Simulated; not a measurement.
# Collinear magnetic orders of Sr2IrO4, part 2 of 2

Does Sr2IrO4 prefer parallel or opposed moments?

Plane-wave spin-polarised DFT; first run at PBEsol with U = 2 eV on Ir d; each input names its own settings.

So far. Step 2 (Order 1, typed as ferro ++++): The run ends ferromagnetic, with moments up to 0.349 μB. Step 3 (Start 2: antiferro ++−−): The run ends non-magnetic by the rule used here (no moment over 0.15 μB; the largest is 0.000), 0.666 meV an atom above the first run in free energy.

## 4. Run 3 (ferri +++−)

Level of this step: PBEsol with U = 2 eV on Ir d; plane-wave spin-polarised DFT, collinear, default PAW files, self-consistent single point.

A self-consistent run from these starting moments shows which magnetic state they lead to.

To compare like with like, the orbital state of the lowest run so far is carried over.

The input, input.yaml:

```yaml
crystal:
  lattice:
    - [-2.7465, 2.7465, 12.888495]
    - [2.7465, -2.7465, 12.888495]
    - [2.7465, 2.7465, -12.888495]
  atoms:
    - { symbol: Sr, position: [0.17572, 0.17572, 0.0] }
    - { symbol: Sr, position: [0.92572, 0.42572, 0.5] }
    - { symbol: Sr, position: [0.07428, 0.57428, 0.5] }
    - { symbol: Sr, position: [0.32428, 0.32428, 0.0] }
    - { symbol: Sr, position: [0.57428, 0.07428, 0.5] }
    - { symbol: Sr, position: [0.82428, 0.82428, 0.0] }
    - { symbol: Sr, position: [0.67572, 0.67572, 0.0] }
    - { symbol: Sr, position: [0.42572, 0.92572, 0.5] }
    - { symbol: Ir, position: [0.5, 0.5, 0.0], spin: 1.0 }
    - { symbol: Ir, position: [0.25, 0.75, 0.5], spin: 1.0 }
    - { symbol: Ir, position: [0.75, 0.25, 0.5], spin: 1.0 }
    - { symbol: Ir, position: [0.0, 0.0, 0.0], spin: -1.0 }
    - { symbol: O, position: [0.08455, 0.08455, 0.0] }
    - { symbol: O, position: [0.83455, 0.33455, 0.5] }
    - { symbol: O, position: [0.16545, 0.66545, 0.5] }
    - { symbol: O, position: [0.41545, 0.41545, 0.0] }
    - { symbol: O, position: [0.66545, 0.16545, 0.5] }
    - { symbol: O, position: [0.91545, 0.91545, 0.0] }
    - { symbol: O, position: [0.58455, 0.58455, 0.0] }
    - { symbol: O, position: [0.33455, 0.83455, 0.5] }
    - { symbol: O, position: [0.44372, 0.44372, 0.38744] }
    - { symbol: O, position: [0.19372, 0.30628, 0.5] }
    - { symbol: O, position: [0.05628, 0.05628, 0.61256] }
    - { symbol: O, position: [0.80628, 0.69372, 0.5] }
    - { symbol: O, position: [0.30628, 0.80628, 0.11256] }
    - { symbol: O, position: [0.55628, 0.94372, 0.0] }
    - { symbol: O, position: [0.69372, 0.19372, 0.88744] }
    - { symbol: O, position: [0.94372, 0.55628, 0.0] }
magnetization:
  spin_polarized: true
kpoints:
  mp_grid: { grid: [8, 8, 8] }
hamiltonian:
  xc: pbesol
  hubbard:
    occupation_matrices:
      a8_more:
        matrix:
          - [0.4793, 0.0, 0.0, 0.0, 0.0]
          - [0.0, 0.9708, 0.0, 0.0, 0.0]
          - [0.0, 0.0, 0.9708, 0.0, 0.0]
          - [0.0, 0.0, 0.0, 0.9175, 0.1609]
          - [0.0, 0.0, 0.0, 0.1609, 0.4865]
      a8_less:
        matrix:
          - [0.4635, 0.0, 0.0, 0.0, 0.0]
          - [0.0, 0.796, 0.0, 0.0, 0.0]
          - [0.0, 0.0, 0.796, 0.0, 0.0]
          - [0.0, 0.0, 0.0, 0.828, 0.1582]
          - [0.0, 0.0, 0.0, 0.1582, 0.484]
      a9_more:
        matrix:
          - [0.4793, 0.0, 0.0, 0.0, 0.0]
          - [0.0, 0.9708, 0.0, 0.0, 0.0]
          - [0.0, 0.0, 0.9708, 0.0, 0.0]
          - [0.0, 0.0, 0.0, 0.9175, 0.1609]
          - [0.0, 0.0, 0.0, 0.1609, 0.4865]
      a9_less:
        matrix:
          - [0.4635, 0.0, 0.0, 0.0, 0.0]
          - [0.0, 0.796, 0.0, 0.0, 0.0]
          - [0.0, 0.0, 0.796, 0.0, 0.0]
          - [0.0, 0.0, 0.0, 0.828, 0.1582]
          - [0.0, 0.0, 0.0, 0.1582, 0.484]
      a10_more:
        matrix:
          - [0.4793, 0.0, 0.0, 0.0, 0.0]
          - [0.0, 0.9708, 0.0, 0.0, 0.0]
          - [0.0, 0.0, 0.9708, 0.0, 0.0]
          - [0.0, 0.0, 0.0, 0.9175, -0.1609]
          - [0.0, 0.0, 0.0, -0.1609, 0.4865]
      a10_less:
        matrix:
          - [0.4635, 0.0, 0.0, 0.0, 0.0]
          - [0.0, 0.796, 0.0, 0.0, 0.0]
          - [0.0, 0.0, 0.796, 0.0, 0.0]
          - [0.0, 0.0, 0.0, 0.828, -0.1582]
          - [0.0, 0.0, 0.0, -0.1582, 0.484]
      a11_more:
        matrix:
          - [0.4793, 0.0, 0.0, 0.0, 0.0]
          - [0.0, 0.9708, 0.0, 0.0, 0.0]
          - [0.0, 0.0, 0.9708, 0.0, 0.0]
          - [0.0, 0.0, 0.0, 0.9175, -0.1609]
          - [0.0, 0.0, 0.0, -0.1609, 0.4865]
      a11_less:
        matrix:
          - [0.4635, 0.0, 0.0, 0.0, 0.0]
          - [0.0, 0.796, 0.0, 0.0, 0.0]
          - [0.0, 0.0, 0.796, 0.0, 0.0]
          - [0.0, 0.0, 0.0, 0.828, -0.1582]
          - [0.0, 0.0, 0.0, -0.1582, 0.484]
    sites:
      - { site: 8, l: d, u_eff: 2.0, starting_ns: [{ spin: up, occupation_matrix: a8_more }, { spin: down, occupation_matrix: a8_less }] }
      - { site: 9, l: d, u_eff: 2.0, starting_ns: [{ spin: up, occupation_matrix: a9_more }, { spin: down, occupation_matrix: a9_less }] }
      - { site: 10, l: d, u_eff: 2.0, starting_ns: [{ spin: up, occupation_matrix: a10_more }, { spin: down, occupation_matrix: a10_less }] }
      - { site: 11, l: d, u_eff: 2.0, starting_ns: [{ spin: up, occupation_matrix: a11_less }, { spin: down, occupation_matrix: a11_more }] }
scf:
  occupations: { method: fermi_dirac, width: 0.05 }
  lower_state_search: "off"
checkpoint:
  write: ground.run
  compress: false
  write_wavefunctions: false
  write_every: 100000
```

Started as:

```
> dft run input.yaml --threads 32 --pin off --max-ram 143360MiB --backend cuda --events-out ev --progress --plain --runs-dir out
```

Numbers of over 12 decimals in the logs are rounded to 6 here.

Log:

```text
[...]
Crystal: 28 atoms, lattice volume = 388.885 Å³
Basis set: ecut = 420 eV, 7539 PW (Γ), FFT grids on a1+a3, a2+a3, a3
Bands: 152, of which v1, the nominal top of the filled ones, is band 122 counted from 1 (121 counted from 0)
Symmetry: 4 space group operations
[...]
k-points: 78 of 512 (time reversal used)
[...]
Starting moments: Σ|m| = 4 μB on 4 of 28 sites
[...]
SCF iter   1: F=—  HF=-84143.567543 eV  |F-HF|=—  |Δ(HF+E_count)|=         —  Δρ=6.15e-2 (↑6.15e-2 ↓5.76e-2)  dr2=1.59e2  dr2_m=6.24e-1  M=2.011 μB ∫|m|=3.589 μB  β_m=0.30  ethr=3.10e-3  ⟨swp⟩=9.4  Hψ=123244  notcnv=0  defer=999
[...]
SCF 1 converged in 57 iterations: F = -84116.854903 eV  dr2 = 1.96e-10
[...]
SCF converged after 57 iterations
[...]
Occupation matrices written to <dir>
```

It took 89 s on 1 × NVIDIA GB200 with 32 threads of Arm Neoverse V2, shared host; peak memory 7.9 GiB; 22 min of CPU time.

Site moment by element, in μB:

| element | atoms | mean | spread (r.m.s.) | least | largest |
| --- | --- | --- | --- | --- | --- |
| Sr | 8 | 0.003 | 0.000 | 0.003 | 0.003 |
| Ir | 4 | 0.349 | 0.000 | 0.349 | 0.349 |
| O | 16 | 0.070 | 0.054 | 0.017 | 0.124 |

The atoms farthest from the mean of their element:

| atom | x, y, z (Å) | site moment (μB) |
| --- | --- | --- |
| O25 | 1.68, -1.06, 12.89 | 0.124 |
| O26 | 1.06, -1.06, 19.33 | 0.124 |
| O27 | 1.06, 3.81, 0.00 | 0.124 |
| O28 | -1.06, 1.06, 19.33 | 0.124 |
| O21 | 1.06, 1.06, 6.44 | 0.124 |
| O22 | 1.68, 1.06, 0.00 | 0.124 |
| O23 | 1.68, 1.68, -6.44 | 0.124 |
| O24 | 1.06, 1.68, 12.89 | 0.124 |

The run ends ferromagnetic, with moments up to 0.349 μB; some typed moments turned over.

## 5. Order 4, typed as ferro ++++

The same order again, its shells started from the orbital state of the lowest run.

Edit input.yaml of step 4 so:

```diff
@@ -17,3 +17,3 @@
     - { symbol: Ir, position: [0.75, 0.25, 0.5], spin: 1.0 }
-    - { symbol: Ir, position: [0.0, 0.0, 0.0], spin: -1.0 }
+    - { symbol: Ir, position: [0.0, 0.0, 0.0], spin: 1.0 }
     - { symbol: O, position: [0.08455, 0.08455, 0.0] }
@@ -45,4 +45,4 @@
           - [0.4793, 0.0, 0.0, 0.0, 0.0]
-          - [0.0, 0.9708, 0.0, 0.0, 0.0]
-          - [0.0, 0.0, 0.9708, 0.0, 0.0]
+          - [0.0, 0.9707, 0.0, 0.0, 0.0]
+          - [0.0, 0.0, 0.9707, 0.0, 0.0]
           - [0.0, 0.0, 0.0, 0.9175, 0.1609]
@@ -59,4 +59,4 @@
           - [0.4793, 0.0, 0.0, 0.0, 0.0]
-          - [0.0, 0.9708, 0.0, 0.0, 0.0]
-          - [0.0, 0.0, 0.9708, 0.0, 0.0]
+          - [0.0, 0.9707, 0.0, 0.0, 0.0]
+          - [0.0, 0.0, 0.9707, 0.0, 0.0]
           - [0.0, 0.0, 0.0, 0.9175, 0.1609]
@@ -73,4 +73,4 @@
           - [0.4793, 0.0, 0.0, 0.0, 0.0]
-          - [0.0, 0.9708, 0.0, 0.0, 0.0]
-          - [0.0, 0.0, 0.9708, 0.0, 0.0]
+          - [0.0, 0.9707, 0.0, 0.0, 0.0]
+          - [0.0, 0.0, 0.9707, 0.0, 0.0]
           - [0.0, 0.0, 0.0, 0.9175, -0.1609]
@@ -87,4 +87,4 @@
           - [0.4793, 0.0, 0.0, 0.0, 0.0]
-          - [0.0, 0.9708, 0.0, 0.0, 0.0]
-          - [0.0, 0.0, 0.9708, 0.0, 0.0]
+          - [0.0, 0.9707, 0.0, 0.0, 0.0]
+          - [0.0, 0.0, 0.9707, 0.0, 0.0]
           - [0.0, 0.0, 0.0, 0.9175, -0.1609]
@@ -102,3 +102,3 @@
       - { site: 10, l: d, u_eff: 2.0, starting_ns: [{ spin: up, occupation_matrix: a10_more }, { spin: down, occupation_matrix: a10_less }] }
-      - { site: 11, l: d, u_eff: 2.0, starting_ns: [{ spin: up, occupation_matrix: a11_less }, { spin: down, occupation_matrix: a11_more }] }
+      - { site: 11, l: d, u_eff: 2.0, starting_ns: [{ spin: up, occupation_matrix: a11_more }, { spin: down, occupation_matrix: a11_less }] }
 scf:
```

Log:

```text
[...]
Crystal: 28 atoms, lattice volume = 388.885 Å³
Basis set: ecut = 420 eV, 7539 PW (Γ), FFT grids on a1+a3, a2+a3, a3
Bands: 152, of which v1, the nominal top of the filled ones, is band 122 counted from 1 (121 counted from 0)
Symmetry: 16 space group operations
[...]
k-points: 59 of 512
[...]
Free energy (F): -84116.854903 eV
[...]
Internal energy: -84116.757003 eV  (E = F + TS)
E sigma→0 (E₀):  -84116.805953 eV
Entropy (-TS):   -0.097900 eV (-3.496 meV/atom)
Fermi energy:    10.775734 eV
[...]
--- Specified on-site occupations, and those of the state reported ---
  electrons in the specified blocks: 28.7688 specified, 28.7697 found
[...]
Occupation matrices written to <dir>
[key lines of the parts left out:]
SCF converged after 19 iterations
Magnetization: 3.2440 μB (123.6220 up, 120.3780 down)
```

Run time: 5.3 s. Hardware: 1 × NVIDIA GB200 with 32 threads; peak memory 2.1 GiB.

The run ends ferromagnetic, with moments up to 0.349 μB.

It ends on the same state as the earlier run of this order.

## 6. Run 5 (antiferro ++−−)

The same order again, its shells started from the orbital state of the lowest run.

Edit input.yaml of step 5 so:

```diff
@@ -16,4 +16,4 @@
     - { symbol: Ir, position: [0.25, 0.75, 0.5], spin: 1.0 }
-    - { symbol: Ir, position: [0.75, 0.25, 0.5], spin: 1.0 }
-    - { symbol: Ir, position: [0.0, 0.0, 0.0], spin: 1.0 }
+    - { symbol: Ir, position: [0.75, 0.25, 0.5], spin: -1.0 }
+    - { symbol: Ir, position: [0.0, 0.0, 0.0], spin: -1.0 }
     - { symbol: O, position: [0.08455, 0.08455, 0.0] }
@@ -101,4 +101,4 @@
       - { site: 9, l: d, u_eff: 2.0, starting_ns: [{ spin: up, occupation_matrix: a9_more }, { spin: down, occupation_matrix: a9_less }] }
-      - { site: 10, l: d, u_eff: 2.0, starting_ns: [{ spin: up, occupation_matrix: a10_more }, { spin: down, occupation_matrix: a10_less }] }
-      - { site: 11, l: d, u_eff: 2.0, starting_ns: [{ spin: up, occupation_matrix: a11_more }, { spin: down, occupation_matrix: a11_less }] }
+      - { site: 10, l: d, u_eff: 2.0, starting_ns: [{ spin: up, occupation_matrix: a10_less }, { spin: down, occupation_matrix: a10_more }] }
+      - { site: 11, l: d, u_eff: 2.0, starting_ns: [{ spin: up, occupation_matrix: a11_less }, { spin: down, occupation_matrix: a11_more }] }
 scf:
```

Log:

```text
[...]
Crystal: 28 atoms, lattice volume = 388.885 Å³
Basis set: ecut = 420 eV, 7539 PW (Γ), FFT grids on a1+a3, a2+a3, a3
Bands: 152, of which v1, the nominal top of the filled ones, is band 122 counted from 1 (121 counted from 0)
Symmetry: 8 space group operations
[...]
k-points: 78 of 512
[...]
Free energy (F): -84116.836267 eV
[...]
Internal energy: -84116.728948 eV  (E = F + TS)
E sigma→0 (E₀):  -84116.782607 eV
Entropy (-TS):   -0.107319 eV (-3.833 meV/atom)
Fermi energy:    10.788601 eV
[...]
--- Specified on-site occupations, and those of the state reported ---
  electrons in the specified blocks: 28.7688 specified, 28.8108 found
[...]
Occupation matrices written to <dir>
[key lines of the parts left out:]
SCF converged after 19 iterations
Magnetization: -0.0006 μB (121.9997 up, 122.0003 down)
```

Elapsed: 5.6 s, on 1 × NVIDIA GB200 with 32 threads; peak memory 2.5 GiB.

The run ends non-magnetic by the rule used here (no moment over 0.15 μB; the largest is 0.000), 0.666 meV an atom above the first run in free energy.

It ends on the same state as the earlier run of this order.

## 7. Energies of the orders

Lowest of the starts tried; no proof of the ground state; «order kept» is no where a typed moment turned over or fell under 0.15 μB. Ranking, by row:

| typed order | final state | order kept | energy over the lowest (meV an atom) | energy (meV a magnetic atom) | largest moment (μB) | net moment (μB a cell) | atoms |
| --- | --- | --- | --- | --- | --- | --- | --- |
| ferri +++- | ferromagnetic | no | 0 | 0 | 0.349 | 3.244 | 28 |
| ferro ++++ | ferromagnetic | yes | 0 | 0 | 0.349 | 3.244 | 28 |
| antiferro ++-- | non-magnetic | no | 0.666 | 4.659 | 0 | -0.001 | 28 |

## 8. Outcome

* lowest state found: ferromagnetic (typed ferri +++−)
* largest site moment in that state: 0.349 μB
* net moment a cell in that state: 3.24 μB
* next state: non-magnetic, 4.66 meV a magnetic atom higher

What this shows: Of the runs that finished, the ferromagnetic state from the start «ferri +++−» lies lowest, with moments up to 0.349 μB, 4.7 meV a magnetic atom below the next, a non-magnetic state. That difference is the free energy gained by forming the moments at this smearing; at zero width it is larger. 2 of 3 starts lost or turned typed moments, so their energies belong to the state reached, not the one typed. A coupling run on the lowest state with moments reads a negative rotation (-15 meV a cell at q = (0.12, -0.25, 0.25) of its cell, a point of a coarse mesh), so another order, collinear or not, may lie lower; for orders in the ranking the self-consistent energies outweigh this reading. These are free energies at a smearing of 0.05 eV; extrapolated to zero width the step to the next state is 5.84 meV a magnetic atom.

**Limits.** Only free energies at a smearing of 0.05 eV are compared; with states at the Fermi level the differences shift at zero width. Only 2 distinct end states were reached, which is no proof of the ground state: further patterns and wavevectors are not in the ranking. Computed site moments are spin alone, inside a sphere; measured ones hold the orbital part as well. The cell is a database entry; whether it is the phase that this substance takes at low temperature was not checked, so the results belong to this structure alone. The self-consistent state leaves out spin–orbit coupling, though moments sit on 4d or 5d atoms. The program's own search for lower states was off in the run that this rests on.

Calculation against experiment:

```
        quantity  measured  PBEsol with U = 2 eV on Ir d
moment (Ir) (μB)     0.208                0.35 (+68.0 %)
```

Measured values from arxiv:1302.2890 (2013).

Verdict: The moment is off by +68.0 %. No cell relaxation is part of this session.

[Logs and program files are shortened in this print: banners, set-up blocks, solver, clock and traceback lines can be left out without a mark of their own.]

[Logs are printed without paths, hosts, clocks, repeated set-up lines and the standing remarks that a program may print on its own settings, such as how far it seeks lower states.]

[Hosts, paths, dates, database ids (printed as entryN), source tags and the programs' standing remarks are cut or masked in the printed files.]

[Where a cell is said to come from a database of computed structures, the database is the Materials Project.]
